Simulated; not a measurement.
# A convergence test on PbSe (Clausthalite): k mesh of the hybrid

Wanted: the cheapest k mesh of the hybrid that holds the HSE06 gap of PbSe (Clausthalite).

Program: the unnamed code. Level of theory: DFT, HSE06, plane waves, PAW; PAW set soft_1. Results are calculated unless marked as measured.

## Step 1: The starting structure

The structure is cubic, space group Fm-3m (No. 225). The conventional cell has a = 6.121 Å, b = 6.121 Å, c = 6.121 Å, α = 90.00°, β = 90.00°, γ = 90.00°. Nearest to Pb lie 6 Se at 3.06 Å. Nearest to Se lie 6 Pb at 3.06 Å. Farther neighbours and most contacts between anions are not listed.

The cell and positions come from the Crystallography Open Database and are kept as given unless a step says otherwise. Spin-orbit coupling is left out unless a step names it.

## Step 2: k mesh of the hybrid: 2×2×2

Contents of input.yaml:

```yaml
crystal:
  lattice:
    - [0.0, 3.06065, 3.06065]
    - [3.06065, 0.0, 3.06065]
    - [3.06065, 3.06065, 0.0]
  atoms:
    - { symbol: Pb, position: [0.0, 0.0, 0.0] }
    - { symbol: Se, position: [0.5, 0.5, 0.5] }
kpoints:
  mp_grid: { grid: [2, 2, 2] }
  band_path:
    path:
      - [0.0, 0.0, 0.0]
      - [0.5, 0.0, 0.5]
      - [0.625, 0.25, 0.625]
      - [0.375, 0.375, 0.75]
      - [0.5, 0.5, 0.5]
      - [0.5, 0.25, 0.75]
    npoints: 1
hamiltonian:
  xc: hse06
  pseudopotentials: { kind: paw, paw: { folder: soft_1 } }
scf:
  occupations: { method: fixed }
  n_extra_bands: 4
output:
  eigenvalues: true
  write_density: true
  write_potential: true
  elf: true
  volumetric_format: npy
```

Run with:

```bash
$ dft run input.yaml --threads 3 --pin off --max-ram 92160MiB --backend cuda --events-out ev --progress --plain --runs-dir out --devices 1 --max-vram 13GiB
```

Numbers of over 12 decimals in the logs are rounded to 6 here.

Log:

```text
scf.n_extra_bands = 4 over 15 filled bands (N_el = 30.0): the run solves 19 bands
exact exchange: scf.exx.singularity resolves to wigner_seitz, which cuts the screened interaction at the faces of the exchange supercell's Wigner-Seitz cell, so that each pair interacts once, at the shortest of its separations (the periodic images that this leaves out come, for a point-like exchange hole, to about 0.055 eV on a filled level). The cut falls within the interaction's reach, and what an exchange supercel [...]
GPUs: using 1 of 1 available (devices: 1).
Engine: dft, x86_64-unknown-linux-gnu
Pseudopotentials: kind: paw
Pseudopotential: Pb, paw, valence charge 14, recommended cutoff 420 eV (normal), soft_1/Pb.paw
Pseudopotential: Se, paw, valence charge 16, recommended cutoff 420 eV (normal), soft_1/Se.paw
Functional definition: HSE06
  parameter a = 0.25
  parameter omega = 0.11/bohr
  exchange = pbe_x - a*pbe_x_sr(omega) + a*exact_x_sr(omega)
  correlation = pbe_c
davidson cushion auto → on  (no smearing: the cushion is to keep the highest requested band from converging to the state above it; pin scf.eigensolver.cushion to override)
device memory: the entry about to start is reckoned to put 0.9 GiB on a device that reports 49.8 GiB free (of which the cap on the GPU budget leaves the run 13.0 GiB)
GPU FFT provider: cuFFT
GPU libraries: cuBLAS 13.8.2, cuFFT 12.4.0, cuSOLVER 12.3.4
Crystal: 2 atoms, lattice volume = 57.342 Å³
Basis set: ecut = 420 eV, 1139 PW (Γ)
Bands: 19, of which v1, the nominal top of the filled ones, is band 15 counted from 1 (14 counted from 0)
Symmetry: 48 space group operations
Space group: Fm-3m (ITA 225), of the structure as read, at distance tolerance 3.9e-5 Å
k-points: 3 of 8
Non-local potential: Pb, projectors of the file, l = 0: 2, l = 1: 2, l = 2: 2, l = 3: 1
Non-local potential: Se, projectors of the file, l = 0: 2, l = 1: 2, l = 2: 3, l = 3: 1
PAW form: soft (Blöchl's): semilocal exchange-correlation on the pseudo side does not see the compensation charge
PAW frozen core: Pb, regenerated for the run's functional, and the local potential with it (the file was generated under x = pbe(κ = 0.804, μ = 0.219515), c = pbe(β = 0.066725))
PAW frozen core: Se, regenerated for the run's functional, and the local potential with it (the file was generated under x = pbe(κ = 0.804, μ = 0.219515), c = pbe(β = 0.066725))
PAW one-centre angular grid: Pb, 590 points (default); XC on 64 Gauss nodes
PAW one-centre angular grid: Se, 590 points (default); XC on 64 Gauss nodes
Initial density: superposition of atomic densities (chi_scale 0.1, normalization cell, long waves kept (reshape's long-wave potential 0.00 eV rms))
Initial wavefunctions: pseudopotential atomic-orbital guess
GPU buffer pool allocated for 27000 grid points (all kernels)
GPU transforms: local potential and band sums: pruned to the plane-wave sphere, on 30×30×30
Functional: x = pbe(κ = 0.804, μ = 0.219515), c = pbe(β = 0.066725), warm-up for x = pbe(κ = 0.804, μ = 0.219515) + 0.25 (exact − pbe) at short range (hse, ω = 0.207870 Å⁻¹), c = pbe(β = 0.066725); HSE06 as pw.x's `hse` composes it (authors' and Libxc's form: `xc: wpbeh`)
SCF iter   1: F=—  HF=-17377.821536 eV  |F-HF|=—  |Δ(HF+E_count)|=         —  Δρ=3.42e-2  dr2=1.26e0  ethr=1.00e-1  ⟨swp⟩=5.7  Hψ=163  notcnv=0
preconditioner: auto → none  [insulator: Δε(μ)=0.450 eV  Ē_g=15.338 eV  n_scr=14 (ndim 8)  ℏωp=21.9 eV  f_vac=0.000]
SCF iter   2: F=—  HF=-17377.497647 eV  |F-HF|=—  |Δ(HF+E_count)|=   3.24e-1  Δρ=2.34e-2  dr2=5.49e-1  ethr=4.19e-3  ⟨swp⟩=4.3  Hψ=152  notcnv=0
SCF iter   3: F=—  HF=-17377.522728 eV  |F-HF|=—  |Δ(HF+E_count)|=   2.51e-2  Δρ=1.57e-2  dr2=2.05e-1  ethr=1.83e-3  ⟨swp⟩=3.0  Hψ=136  notcnv=0
SCF iter   4: F=—  HF=-17377.497737 eV  |F-HF|=—  |Δ(HF+E_count)|=   2.50e-2  Δρ=8.09e-3  dr2=5.37e-2  ethr=6.84e-4  ⟨swp⟩=2.0  Hψ=126  notcnv=0
[...]
Frozen-core exchange: fock
[...]
preconditioner: auto → none  [insulator: Δε(μ)=0.757 eV  Ē_g=17.230 eV  n_scr=14 (ndim 8)  ℏωp=21.9 eV  f_vac=0.038]
SCF iter   2: F=—  HF=-17382.559718 eV  |F-HF|=—  |Δ(HF+E_count)|=   8.21e-3  Δρ=4.94e-3  dr2=1.55e-2  ethr=4.14e-9  ⟨swp⟩=7.7  Hψ=304  notcnv=0
SCF iter   3: F=—  HF=-17382.558784 eV  |F-HF|=—  |Δ(HF+E_count)|=   9.34e-4  Δρ=1.15e-3  dr2=1.07e-3  ethr=4.14e-9  ⟨swp⟩=8.0  Hψ=302  notcnv=0
SCF iter   4: F=—  HF=-17382.563940 eV  |F-HF|=—  |Δ(HF+E_count)|=   5.16e-3  Δρ=1.03e-3  dr2=5.64e-4  ethr=4.14e-9  ⟨swp⟩=6.3  Hψ=275  notcnv=0
SCF iter   5: F=—  HF=-17382.563891 eV  |F-HF|=—  |Δ(HF+E_count)|=   4.91e-5  Δρ=6.47e-4  dr2=3.36e-4  ethr=4.14e-9  ⟨swp⟩=4.0  Hψ=237  notcnv=0
SCF iter   6: F=—  HF=-17382.563821 eV  |F-HF|=—  |Δ(HF+E_count)|=   7.03e-5  Δρ=1.14e-4  dr2=1.92e-5  ethr=4.14e-9  ⟨swp⟩=5.3  Hψ=205  notcnv=0
SCF iter   7: F=-17382.563887 eV  HF=-17382.563889 eV  |F-HF|=1.28e-6  |Δ(HF+E_count)|=   6.80e-5  Δρ=6.55e-5  dr2=2.43e-6  ethr=4.14e-9  ⟨swp⟩=4.7  Hψ=223  notcnv=0
SCF 2 stopped early in 7 iterations: F = -17382.563887 eV  dr2 = 2.43e-6
hybrid outer 1: dexx = +5.764e-3 eV, tail = 3.57e-5 eV
GPU FFT provider: cuFFT
GPU libraries: cuBLAS 13.8.2, cuFFT 12.4.0, cuSOLVER 12.3.4
GPU buffer pool allocated for 27000 grid points (all kernels)
GPU transforms: local potential and band sums: pruned to the plane-wave sphere, on 30×30×30
Exchange kernel: α = 0.2500, screened, ω = 0.2079 Å⁻¹, Wigner–Seitz truncation, v(0) = 768.3350 eV·Å³, q-mesh 2×2×2, nearest image of the exchange supercell L = 8.66 Å, pair-density grid 18×18×18, without the augmentation charges, whose exchange is taken in its separable form by FFT convolution over the k-point mesh (sized by the pseudopotential files, 24×24×24 at the most), smooth part of the exact exchange by density-matrix convolution in up to 237.4 MiB of GPU memory as planned if the GPU has room (build and FFT work areas not counted)
Frozen-core exchange: fock
SCF iter   1: F=—  HF=-17382.563884 eV  |F-HF|=—  |Δ(HF+E_count)|=         —  Δρ=6.38e-5  dr2=4.01e-6  ethr=5.96e-7  ⟨swp⟩=2.0  Hψ=126  notcnv=0
preconditioner: auto → none  [insulator: Δε(μ)=0.752 eV  Ē_g=17.201 eV  n_scr=14 (ndim 8)  ℏωp=21.9 eV  f_vac=0.037]
iter 2 solved again at ethr=4.99e-10 eV; its pass at ethr=1.07e-8 eV (dr2=1.50e-7 eV) is discarded
SCF iter   2: F=—  HF=-17382.563884 eV  |F-HF|=—  |Δ(HF+E_count)|=   1.44e-7  Δρ=2.38e-5  dr2=2.05e-7  ethr=4.99e-10  ⟨swp⟩=2.0  Hψ=327  notcnv=0
SCF iter   3: F=-17382.563884 eV  HF=-17382.563884 eV  |F-HF|=1.88e-8  |Δ(HF+E_count)|=   2.64e-7  Δρ=1.35e-5  dr2=4.27e-8  ethr=4.99e-10  ⟨swp⟩=3.7  Hψ=150  notcnv=0
SCF 3 converged in 3 iterations: F = -17382.563884 eV  dr2 = 4.27e-8
hybrid outer 2: dexx = +2.962e-7 eV, tail = 1.63e-7 eV, Δε = 3.72e-3 eV (about 4.27e-4 eV left of the loop's levels)
device memory: the entry about to start is reckoned to put 0.4 GiB on a device that reports 49.9 GiB free (of which the cap on the GPU budget leaves the run 13.0 GiB)
NSCF: frozen V_eff on 6 k-points
hybrid SCF converged: 2 outer / 10 inner (+10 warm-up), last move |dexx| = 2.96e-7 eV, tail = 1.63e-7 eV
Stability not checked: this state was not tested for a lower state beside it, because the functional holds exact exchange (a hybrid, or Hartree-Fock), whose exchange loop this test does not read (fock_operator; see scf.lower_state_search)
Free energy (F): -17382.563884 eV
Frozen-core exchange: fock
Harris-Foulkes:  -17382.563884 eV  (|F-HF|=1.88e-8)
Internal energy: -17382.563884 eV  (E = F + TS)
E sigma→0 (E₀):  -17382.563884 eV
Fermi energy:    8.840358 eV
--- Per-component energies (eV) ---
  E_band       = -486.765982
  E_kinetic    = 405.521023
  E_local      = -3729.771899  (includes V_loc(G=0)·N_el)
  E_nonlocal   = -51.010262
  E_hartree    = 1821.723524
  E_xc         = -235.434843
  E_vxc        = -185.561815  (∫ρ·V_xc dr)
  E_exx        = -99.922492  (= α·E_x^exact, valence–valence)
  E_paw        = -12481.221090  (= ΣΔE_a)
  E_vpaw       = -369.547676  (= ΣTr[D̂ρ^β])
  E_aug_tail   = -0.000374  (compensation charges beyond the density's cutoff)
  E_ewald      = -3011.707258
  E_core_change = -0.740212  (= ΣΔE_core)
  E_smearing   = -0.000000  (= −TS)
  E_closure    = 0.000000  (closes the sum)
  Σ components = -17382.563884   (vs F -17382.563884, Δ=-3.64e-12)
--- Band table (eV) ---
  k-point 0: bands = [... 11 lower, 2.1246, 6.7886, 6.7886, 6.7886, 14.1865, 14.1865, 14.1865, 15.9705]
  k-point 1: bands = [... 11 lower, -0.9524, 7.2499, 7.2499, 8.8404, 9.5922, 10.9092, 10.9092, 18.2138]
  k-point 2: bands = [... 11 lower, 0.6965, 3.3722, 5.2846, 5.2846, 12.9845, 15.2692, 15.2692, 15.8854]
```

The job ended after 15 s (1 × NVIDIA H100 80GB HBM3 (shared by 6 runs) with 3 threads of AMD EPYC 7R13 (Zen 3), shared host; peak memory 1 GiB).

This step gave:

```
gap                     : 0.7518 eV
valence top at          : L
conduction bottom at    : L
least direct gap        : 0.7518 eV
exact-exchange fraction : 0.25
```

The gap is direct, at (0.500, 0.500, 0.500).

## Step 3: k mesh of the hybrid: 4×4×4

input.yaml, as its differences from that of step 2:

```diff
@@ -9,3 +9,3 @@
 kpoints:
-  mp_grid: { grid: [2, 2, 2] }
+  mp_grid: { grid: [4, 4, 4] }
   band_path:
@@ -27,5 +27 @@
   eigenvalues: true
-  write_density: true
-  write_potential: true
-  elf: true
-  volumetric_format: npy
```

Log:

```text
[...]
GPUs: using 1 of 1 available (devices: 1).
[...]
GPU FFT provider: cuFFT
GPU libraries: cuBLAS 13.8.2, cuFFT 12.4.0, cuSOLVER 12.3.4
Crystal: 2 atoms, lattice volume = 57.342 Å³
Basis set: ecut = 420 eV, 1139 PW (Γ)
Bands: 19, of which v1, the nominal top of the filled ones, is band 15 counted from 1 (14 counted from 0)
[... 1 set-up line as in the run before ...]
[...]
k-points: 8 of 64
[...]
E sigma→0 (E₀):  -17384.016719 eV
Fermi energy:    8.684074 eV
[...]
--- Band table (eV; the first three rows and the last of 8) ---
  k-point 0: bands = [... 11 lower, 2.0379, 6.4873, 6.4873, 6.4873, 14.1568, 14.1568, 14.1568, 15.8339]
  k-point 1: bands = [... 11 lower, 0.4946, 6.6592, 6.6592, 7.5516, 11.3441, 12.1503, 12.1503, 15.8546]
  k-point 2: bands = [... 11 lower, -0.9447, 6.9093, 6.9093, 8.6841, 9.3870, 10.8389, 10.8389, 18.0000]
  k-point 7: bands = [... 11 lower, -0.0010, 3.9080, 3.9080, 7.7256, 11.0879, 14.3316, 14.3316, 17.2287]
[key lines of the parts left out:]
Free energy (F): -17384.016719 eV
```

Run time: 18 s. Hardware: 1 × NVIDIA H100 80GB HBM3 (shared by 6 runs) with 3 threads; peak memory 1 GiB; 19 s of CPU time.

Numbers from this step:

| Property | Result |
| --- | --- |
| gap | 0.7029 eV |
| valence top at | L |
| conduction bottom at | L |
| least direct gap | 0.7029 eV |

The gap is 0.703 eV, −0.049 eV from the run before at this level.

## Step 4: k mesh of the hybrid: 6×6×6

input.yaml, as its differences from that of step 3:

```diff
@@ -9,3 +9,3 @@
 kpoints:
-  mp_grid: { grid: [4, 4, 4] }
+  mp_grid: { grid: [6, 6, 6] }
   band_path:
```

Log:

```text
[...]
GPUs: using 1 of 1 available (devices: 1).
[...]
GPU FFT provider: cuFFT
GPU libraries: cuBLAS 13.8.2, cuFFT 12.4.0, cuSOLVER 12.3.4
Crystal: 2 atoms, lattice volume = 57.342 Å³
Basis set: ecut = 420 eV, 1139 PW (Γ)
Bands: 19, of which v1, the nominal top of the filled ones, is band 15 counted from 1 (14 counted from 0)
[... 1 set-up line as in the run before ...]
[...]
k-points: 16 of 216
[...]
E sigma→0 (E₀):  -17384.028624 eV
Fermi energy:    8.692373 eV
[...]
--- Band table (eV; the first three rows and the last of 16) ---
  k-point 0: bands = [... 11 lower, 2.0358, 6.4853, 6.4853, 6.4853, 14.1598, 14.1598, 14.1598, 15.8348]
  k-point 1: bands = [... 11 lower, 1.2215, 6.5646, 6.5646, 7.0716, 12.4094, 12.9738, 12.9738, 15.6343]
  k-point 2: bands = [... 11 lower, -0.2098, 6.7719, 6.7719, 8.0059, 10.4549, 11.4624, 11.4624, 16.4582]
  k-point 15: bands = [... 11 lower, 0.1610, 3.4702, 4.4102, 6.8275, 12.2158, 13.6466, 14.9721, 16.0636]
[key lines of the parts left out:]
Free energy (F): -17384.028624 eV
```

Run time: 27 s. Hardware: 1 × NVIDIA H100 80GB HBM3 (shared by 6 runs) with 3 threads; peak memory 1.2 GiB.

Numbers from this step:

- gap: 0.6956 eV
- valence top at: L
- conduction bottom at: L
- least direct gap: 0.6956 eV

The gap is 0.696 eV, −0.007 eV from the run before at this level.

## Step 5: The series

Differences are against the last row; a negative gap means that bands overlap, and a run with a band path holds that path's time. Times are wall times on 1 × NVIDIA H100 80GB HBM3 (shared by 6 runs) with 3 threads of AMD EPYC 7R13 (Zen 3), shared host, good to a factor of about two.

```tsv
k mesh of the hybrid	gap (eV)	direct gap (eV)	gap error (eV)	energy error (meV/atom)	irreducible k	time
2×2×2	0.752	0.752	+0.056	+732.4	3	15 s
4×4×4	0.703	0.703	+0.007	+6.0	8	18 s
6×6×6	0.696	0.696	+0.000	+0.0	16	27 s
```

## Step 6: Outcome

| Item | Value |
| --- | --- |
| 2×2×2 | 0.752 eV |
| 4×4×4 | 0.703 eV |
| 6×6×6 | 0.696 eV |

What this shows: The gap holds to 0.02 eV from 4×4×4 on. At 2×2×2 the gap is off by +0.056 eV and the energy by +732 meV/atom. The gap is read over the mesh and added points near the edges, so meshes differ mainly through the density and, for a hybrid, the exchange operator.

[Paths, hosts, dates, memory and timing lines, banners, echoed tables and standing remarks are left out of the program output.]

[Logs are printed without paths, hosts, clocks, repeated set-up lines and the standing remarks that a program may print on its own settings, such as how far it seeks lower states.]

[Runs of the session that timed out or met a known fault of the program may be left out.]

[Cells called generated may have been cut or substituted from an entry of the Crystallography Open Database or the Materials Project.]

[Hosts, paths, dates, database ids (printed as entryN), source tags and the programs' standing remarks are cut or masked in the printed files.]
